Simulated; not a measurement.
# BiOCl (P4/nmm): the gap up the ladder of methods

Aim: the gap of BiOCl (P4/nmm) at several levels of theory on one structure, with the time that each takes.

Main program and level: unnamed code; density functionals, hybrids and G0W0, plane waves, PAW.

**Experimental background.**

- Gap 3.36 eV: optical gap from Kubelka-Munk/Tauc analysis; UV-vis diffuse reflectance; powder (solvothermal hierarchical microspheres made without additive) (“Hydrothermal Crystallization of Bismuth Oxychlorides (BiOCl) Using Different Shape Control Reagents”, 2021, pmc:8123882).

- Gap 3.44 eV: optical gap from Tauc plot; UV-vis diffuse reflectance; powder (hydrothermal powder) (“Synergistic Piezo-Photocatalysis of BiOCl/NaNbO3 Heterojunction Piezoelectric Composite for High-Efficient Organic Pollutant Degradation”, 2022, pmc:8839476).

Report form: the programs' logs are mostly left out.

In doubt: masses and optical values from hybrid runs of this build are listed as unsure (step 10), which bears on the screening that GW takes from such a start.

## 1. Starting point

The structure is tetragonal, space group P4/nmm (No. 129). The conventional cell has a = 3.886 Å, b = 3.886 Å, c = 7.349 Å, α = 90.00°, β = 90.00°, γ = 90.00°. Nearest to Bi lie 4 O at 2.31 Å and 4 Cl at 3.06 Å. Nearest to Cl lie 4 Bi at 3.06 Å. Nearest to O lie 4 Bi at 2.31 Å. Farther neighbours and most contacts between anions are not listed.

The cell and positions come from the Crystallography Open Database and are kept as given unless a step says otherwise. Spin-orbit coupling is left out unless a step names it. The default PAW set here is soft_2. Its files were made with PBE.

## 2. LDA on the 6×6×4 mesh

This step: DFT, LDA, plane waves, PAW.

input.yaml

```yaml
crystal:
  lattice:
    - [3.88551, 0.0, 0.0]
    - [0.0, 3.88551, 0.0]
    - [0.0, 0.0, 7.3489]
  atoms:
    - { symbol: Bi, position: [0.5, 0.0, 0.32904] }
    - { symbol: Bi, position: [0.0, 0.5, 0.67096] }
    - { symbol: Cl, position: [0.0, 0.5, 0.1472] }
    - { symbol: Cl, position: [0.5, 0.0, 0.8528] }
    - { symbol: O, position: [0.0, 0.0, 0.5] }
    - { symbol: O, position: [0.5, 0.5, 0.5] }
kpoints:
  mp_grid: { grid: [6, 6, 4] }
  band_path:
    path:
      - [0.0, 0.0, 0.0]
      - [0.0, 0.5, 0.0]
      - [0.5, 0.5, 0.0]
      - [0.0, 0.0, 0.5]
      - [0.0, 0.5, 0.5]
      - [0.5, 0.5, 0.5]
      - [0.0, 0.4, 0.5]
    npoints: 1
hamiltonian:
  xc: lda
scf:
  occupations: { method: fixed }
  n_extra_bands: 6
output:
  forces: true
  stress: true
  eigenvalues: true
  write_density: true
  write_potential: true
  elf: true
  volumetric_format: npy
```

On the command line:

```console
> dft run input.yaml --threads 3 --pin off --max-ram 64512MiB --backend cuda --events-out ev --progress --plain --runs-dir out --devices 1 --max-vram 24GiB  # rebuilt from the run's record
```

The job ended after 5.6 s (1 × NVIDIA H100 80GB HBM3 (shared by 3 runs) with 3 threads of AMD EPYC 7R13 (Zen 3), shared host; peak memory 1 GiB; 5.5 s of CPU time).

This step gave:

| Property | Result |
| --- | --- |
| pressure | -3.113 GPa |
| gap | 2.492 eV |
| valence top at | k = (0.000, 0.400, 0.500) |
| conduction bottom at | Z |
| least direct gap | 2.853 eV |

Over mesh and listed points the gap is 2.492 eV, from k = (0.000, 0.400, 0.500) to k = (0.000, 0.000, 0.500). The least direct gap found is 2.853 eV, at k = (0.000, 0.000, 0.500). On the 6×6×4 mesh alone the same run gives 2.550 eV, so that mesh misses an edge of LDA: 2.550 − 2.492 = +0.058 eV.

## 3. PBE on the 6×6×4 mesh

Levels along a band path and on the mesh show where this functional puts the band edges.

This step: DFT, PBE, plane waves, PAW.

input.yaml, the sections that differ from step 2:

```yaml
kpoints:
  mp_grid: { grid: [6, 6, 4] }
  band_path:
    path:
      - [[0.0, 0.0, 0.0], [0.0, 0.5, 0.0], [0.5, 0.5, 0.0], [0.0, 0.0, 0.0], [0.0, 0.0, 0.5], [0.0, 0.5, 0.5], [0.5, 0.5, 0.5], [0.0, 0.0, 0.5]]
      - [[0.0, 0.5, 0.0], [0.0, 0.5, 0.5]]
      - [[0.5, 0.5, 0.0], [0.5, 0.5, 0.5]]
    npoints: 10
hamiltonian:
  xc: pbe
scf:
  occupations: { method: fermi_dirac, width: 0.02 }
  n_extra_bands: 6
# crystal, output: as in step 2
```

Elapsed: 3 s, on 1 × NVIDIA H100 80GB HBM3 (shared by 3 runs) with 3 threads; peak memory 1.1 GiB.

Numbers from this step:

| Item | Value |
| --- | --- |
| pressure | 4.166 GPa |
| filled bands | 28 |
| gap | 2.631 eV |
| valence top at | k = (0.000, 0.400, 0.500) |
| conduction bottom at | Z |
| least direct gap | 3.021 eV |

Over mesh and path the gap is 2.631 eV, from k = (0.000, 0.400, 0.500) to k = (0.000, 0.000, 0.500). The least direct gap found is 3.021 eV, at k = (0.000, 0.000, 0.500). On the 6×6×4 mesh alone the same run gives 2.680 eV, so that mesh misses an edge of PBE: 2.680 − 2.631 = +0.049 eV. The pressure in this cell is 4 GPa; the cell is kept. PBE against LDA: 2.631 − 2.492 = +0.139 eV, with the same mesh, files and cutoff, and both edges at the same k points.

## 4. PBE+SOC on the 6×6×4 mesh

This run has two-component orbitals with spin-orbit coupling.

This step: DFT, PBE with spin-orbit coupling, plane waves, PAW.

input.yaml, the sections that differ from step 3:

```yaml
kpoints:
  mp_grid: { grid: [6, 6, 4] }
  band_path:
    path:
      - [0.0, 0.0, 0.0]
      - [0.0, 0.5, 0.0]
      - [0.5, 0.5, 0.0]
      - [0.0, 0.0, 0.5]
      - [0.0, 0.5, 0.5]
      - [0.5, 0.5, 0.5]
      - [0.0, 0.4, 0.5]
    npoints: 1
scf:
  occupations: { method: fixed }
  n_extra_bands: 12
magnetization:
  noncollinear: true
  spin_orbit: true
# crystal, hamiltonian, output: as in step 3
```

Elapsed: 3 s, on 1 × NVIDIA H100 80GB HBM3 (shared by 3 runs) with 3 threads; peak memory 1.2 GiB; 5.3 s of CPU time.

This step gave:

- pressure: 4.544 GPa
- gap: 2.322 eV
- valence top at: k = (0.000, 0.400, 0.500)
- conduction bottom at: Z
- least direct gap: 2.709 eV

Over mesh and listed points the gap is 2.322 eV, from k = (0.000, 0.400, 0.500) to k = (0.000, 0.000, 0.500). The least direct gap found is 2.709 eV, at k = (0.000, 0.000, 0.500). On the 6×6×4 mesh alone the same run gives 2.375 eV, so that mesh misses an edge of PBE+SOC: 2.375 − 2.322 = +0.053 eV. The pressure in this cell is 5 GPa; the cell is kept. PBE+SOC against PBE: 2.322 − 2.631 = −0.309 eV, with the same mesh, set of files (read in its fully relativistic form for the spin-orbit run) and cutoff, and both edges at the same k points. The spin-orbit run sees mesh and listed points alone, so its gap is an upper bound: the coupling can move an edge off these points, and the change over the zone, its sign included where it is small, is not known.

## 5. r2SCAN on the 6×6×4 mesh

r2SCAN is a meta-GGA: it depends on the kinetic-energy density as well as on the density and its gradient.

This step: DFT, r2SCAN, plane waves, PAW.

Edit input.yaml of step 4 so:

```diff
@@ -25,9 +25,6 @@
 hamiltonian:
-  xc: pbe
+  xc: r2scan
 scf:
   occupations: { method: fixed }
-  n_extra_bands: 12
-magnetization:
-  noncollinear: true
-  spin_orbit: true
+  n_extra_bands: 6
 output:
@@ -36,5 +33 @@
   eigenvalues: true
-  write_density: true
-  write_potential: true
-  elf: true
-  volumetric_format: npy
```

Wall time 8.8 s (1 × NVIDIA H100 80GB HBM3 (shared by 3 runs) with 3 threads); peak memory 1.1 GiB; 9.6 s of CPU time.

This step gave:

```yaml
pressure: 1.320 GPa
gap: 3.041 eV
valence_top_at: k = (0.000, 0.400, 0.500)
conduction_bottom_at: Z
least_direct_gap: 3.470 eV
```

Over mesh and listed points the gap is 3.041 eV, from k = (0.000, 0.400, 0.500) to k = (0.000, 0.000, 0.500). The least direct gap found is 3.470 eV, at k = (0.000, 0.000, 0.500). On the 6×6×4 mesh alone the same run gives 3.089 eV, so that mesh misses an edge of r2SCAN: 3.089 − 3.041 = +0.048 eV. r2SCAN against PBE: 3.041 − 2.631 = +0.410 eV. The runs also differ in plane-wave cutoff (420 eV and 500 eV), so how much of this comes from the functional alone is not known.

## 6. HSE06 on the 4×4×2 mesh

HSE06 mixes in a quarter of exact exchange at short range.

This step: DFT, HSE06, plane waves, PAW.

Edit input.yaml of step 5 so:

```diff
@@ -13,3 +13,3 @@
 kpoints:
-  mp_grid: { grid: [6, 6, 4] }
+  mp_grid: { grid: [4, 4, 2] }
   band_path:
@@ -25,3 +25,3 @@
 hamiltonian:
-  xc: r2scan
+  xc: hse06
 scf:
```

Run time: 18 s. Hardware: 1 × NVIDIA H100 80GB HBM3 (shared by 3 runs) with 3 threads; peak memory 1.9 GiB.

Numbers from this step:

| Item | Value |
| --- | --- |
| gap | 3.598 eV |
| valence top at | k = (0.000, 0.400, 0.500) |
| conduction bottom at | Z |
| least direct gap | 4.130 eV |
| exact-exchange fraction | 0.25 |

Over mesh and listed points the gap is 3.598 eV, from k = (0.000, 0.400, 0.500) to k = (0.000, 0.000, 0.500). The least direct gap found is 4.130 eV, at k = (0.000, 0.000, 0.500). On the 4×4×2 mesh alone the same run gives 3.697 eV, so that mesh misses an edge of HSE06: 3.697 − 3.598 = +0.099 eV. HSE06 against PBE: 3.598 − 2.631 = +0.967 eV. The runs also differ in mesh (6×6×4 and 4×4×2), so how much of this comes from the functional alone is not known. The program's warnings for this run: stress exchange threshold loose; stress scf threshold loose.

## 7. PBE0 on the 4×4×2 mesh

PBE0 mixes in a quarter of exact exchange at all distances.

This step: DFT, PBE0, plane waves, PAW.

Edit input.yaml of step 6 so:

```diff
@@ -25,3 +25,3 @@
 hamiltonian:
-  xc: hse06
+  xc: pbe0
 scf:
@@ -33 +33,5 @@
   eigenvalues: true
+  write_density: true
+  write_potential: true
+  elf: true
+  volumetric_format: npy
```

It took 18 s on 1 × NVIDIA H100 80GB HBM3 (shared by 3 runs) with 3 threads; peak memory 1.9 GiB.

This step gave:

```yaml
gap: 4.285 eV
valence_top_at: k = (0.000, 0.400, 0.500)
conduction_bottom_at: Z
least_direct_gap: 4.833 eV
exact_exchange_fraction: 0.25
```

Over mesh and listed points the gap is 4.285 eV, from k = (0.000, 0.400, 0.500) to k = (0.000, 0.000, 0.500). The least direct gap found is 4.833 eV, at k = (0.000, 0.000, 0.500). On the 4×4×2 mesh alone the same run gives 4.391 eV, so that mesh misses an edge of PBE0: 4.391 − 4.285 = +0.106 eV. PBE0 against HSE06: 4.285 − 3.598 = +0.687 eV, with the same mesh, files and cutoff, and both edges at the same k points. The program's warnings for this run: stress exchange threshold loose; stress scf threshold loose.

## 8. DDH-PBE0 on the 4×4×2 mesh

The input asks for a share of exact exchange of one over the crystal's ε∞, which the program works out first.

This step: DFT, dielectric-dependent PBE0 (fraction 1/eps_inf of PBE), plane waves, PAW.

Edit input.yaml of step 7 so:

```diff
@@ -12,2 +12,3 @@
     - { symbol: O, position: [0.5, 0.5, 0.5] }
+  host: atoms
 kpoints:
@@ -25,3 +26,6 @@
 hamiltonian:
-  xc: pbe0
+  xc:
+    exchange: pbe
+    correlation: pbe
+    exx: { coeff: inverse_dielectric }
 scf:
```

It took 25 s on 1 × NVIDIA H100 80GB HBM3 (shared by 3 runs) with 3 threads; peak memory 2 GiB.

Numbers from this step:

| Quantity | Value |
| --- | --- |
| gap | 3.707 eV |
| valence top at | k = (0.000, 0.400, 0.500) |
| conduction bottom at | Z |
| least direct gap | 4.209 eV |
| exact-exchange fraction | 0.1648 |

Over mesh and listed points the gap is 3.707 eV, from k = (0.000, 0.400, 0.500) to k = (0.000, 0.000, 0.500). The least direct gap found is 4.209 eV, at k = (0.000, 0.000, 0.500). On the 4×4×2 mesh alone the same run gives 3.808 eV, so that mesh misses an edge of DDH-PBE0: 3.808 − 3.707 = +0.101 eV. DDH-PBE0 against PBE0: 3.707 − 4.285 = −0.578 eV, with the same mesh, files and cutoff, and both edges at the same k points. The program's warnings for this run: stress exchange threshold loose; stress scf threshold loose.

## 9. G0W0@PBE, 4×4×2 mesh, 712 empty bands, screening to 200 eV

G0W0 replaces the xc potential by a self-energy built once from the orbitals of the start. Levels are corrected in the window of bands that the input names, at points of the mesh.

This step: G0W0 on PBE, plane waves, PAW.

input.yaml

```yaml
crystal:
  lattice:
    - [3.88551, 0.0, 0.0]
    - [0.0, 3.88551, 0.0]
    - [0.0, 0.0, 7.3489]
  atoms:
    - { symbol: Bi, position: [0.5, 0.0, 0.32904] }
    - { symbol: Bi, position: [0.0, 0.5, 0.67096] }
    - { symbol: Cl, position: [0.0, 0.5, 0.1472] }
    - { symbol: Cl, position: [0.5, 0.0, 0.8528] }
    - { symbol: O, position: [0.0, 0.0, 0.5] }
    - { symbol: O, position: [0.5, 0.5, 0.5] }
kpoints:
  mp_grid: { grid: [4, 4, 2] }
hamiltonian:
  xc: pbe
scf:
  occupations: { method: fixed }
gw:
  n_empty_bands: 712
  ecut_chi: 200.0
  qp_bands: [v2, c2]
  qp_kpoints: band_edges
  screening: { model: contour_deformation }
```

Elapsed: 17 s, on 1 × NVIDIA H100 80GB HBM3 (shared by 3 runs) with 3 threads; peak memory 2.4 GiB.

This step gave:

```yaml
bands_summed: 740
rpa_eps_infinity_on_this_mesh_eigenvalues: 4.965, 6.246, 6.246
plane_waves_in_the_screening_matrix: 741
g0w0_gap_over_the_corrected_points: 3.737 eV
k_of_the_valence_top: 0, 0.25, -0.5
k_of_the_conduction_bottom: 0, 0, -0.5
starting_gap_on_the_mesh: 2.718 eV
z_at_the_valence_top: 0.7533
z_at_the_conduction_bottom: 0.8139
least_direct_g0w0_gap_over_the_corrected_points: 3.898 eV
```

Over all 12 irreducible mesh points the G0W0 gap is 3.737 eV, from k = (0.000, 0.250, -0.500) to k = (0.000, 0.000, -0.500). The PBE gap of this run on the mesh is 2.718 eV. Other states bound it: the two that bound the G0W0 gap lie 2.789 eV apart in PBE, so state for state the correction is 3.737 − 2.789 = +0.948 eV, while gap against gap it is 3.737 − 2.718 = +1.019 eV.

## 10. G0W0@HSE06, 4×4×2 mesh, 712 empty bands, screening to 200 eV

This step: G0W0 on HSE06, plane waves, PAW.

Edit input.yaml of step 9 so:

```diff
@@ -15,3 +15,3 @@
 hamiltonian:
-  xc: pbe
+  xc: hse06
 scf:
```

Wall time 64 s (1 × NVIDIA H100 80GB HBM3 (shared by 3 runs) with 3 threads); peak memory 2.6 GiB; 72 s of CPU time.

Numbers from this step:

```
bands summed                                    : 740
RPA ε∞ on this mesh (eigenvalues)               : 4.070, 4.969, 4.969
plane waves in the screening matrix             : 741
G0W0 gap over the corrected points              : 4.275 eV
k of the valence top                            : 0, -0.5, 0
k of the conduction bottom                      : 0, 0, -0.5
starting gap on the mesh                        : 3.697 eV
Z at the valence top                            : 0.7918
Z at the conduction bottom                      : 0.8374
least direct G0W0 gap over the corrected points : 4.447 eV
```

Over 10 of 12 irreducible mesh points the G0W0 gap is 4.275 eV, from k = (0.000, -0.500, 0.000) to k = (0.000, 0.000, -0.500). The HSE06 gap of this run on the mesh is 3.697 eV. The two states that bound the G0W0 gap lie that far apart at the start, so the correction of the gap is 4.275 − 3.697 = +0.578 eV. G0W0@HSE06 against G0W0@PBE with 740 bands: 4.275 − 3.737 = +0.538 eV. Mesh, set of files and cutoffs are the same, but the valence top lies at another k point, so this need not be the shift of one pair of states.

## 11. G0W0@LDA, 4×4×2 mesh, 712 empty bands, screening to 200 eV

This step: G0W0 on LDA, plane waves, PAW.

Edit input.yaml of step 10 so:

```diff
@@ -15,3 +15,3 @@
 hamiltonian:
-  xc: hse06
+  xc: lda
 scf:
```

The job ended after 18 s (1 × NVIDIA H100 80GB HBM3 (shared by 3 runs) with 3 threads; peak memory 2.4 GiB).

This step gave:

- bands summed: 740
- RPA ε∞ on this mesh (eigenvalues): 5.282, 6.607, 6.607
- plane waves in the screening matrix: 741
- G0W0 gap over the corrected points: 3.766 eV
- k of the valence top: 0, 0.25, -0.5
- k of the conduction bottom: 0, 0, -0.5
- starting gap on the mesh: 2.570 eV
- Z at the valence top: 0.7502
- Z at the conduction bottom: 0.8110
- least direct G0W0 gap over the corrected points: 3.943 eV

Over all 12 irreducible mesh points the G0W0 gap is 3.766 eV, from k = (0.000, 0.250, -0.500) to k = (0.000, 0.000, -0.500). The LDA gap of this run on the mesh is 2.570 eV. Other states bound it: the two that bound the G0W0 gap lie 2.667 eV apart in LDA, so state for state the correction is 3.766 − 2.667 = +1.099 eV, while gap against gap it is 3.766 − 2.570 = +1.196 eV. G0W0@LDA against G0W0@PBE with 740 bands: 3.766 − 3.737 = +0.029 eV, with the same mesh, files and cutoffs, and both edges at the same k points.

(Part 1 of 2 ends here.)

[Paths, hosts, dates, memory and timing lines, banners, echoed tables and standing remarks are left out of the program output.]

[Logs are printed without paths, hosts, clocks, repeated set-up lines and the standing remarks that a program may print on its own settings, such as how far it seeks lower states.]

[Runs of the session that timed out or met a known fault of the program may be left out.]

[Cells called generated may have been cut or substituted from an entry of the Crystallography Open Database or the Materials Project.]

[Hosts, paths, dates, database ids (printed as entryN), source tags and the programs' standing remarks are cut or masked in the printed files.]

[Where an RPA ε∞ is given, it is that of the G0W0 mesh and is not shown converged in it. Names of k-points follow the symmetry that the program found, which can be lower than the space group named. Band edges on a path are those of the sampled points; other points can move an edge, and change direct to indirect where valleys lie close.]

[Hybrid gaps are those of their k-mesh and are not shown converged in it.]
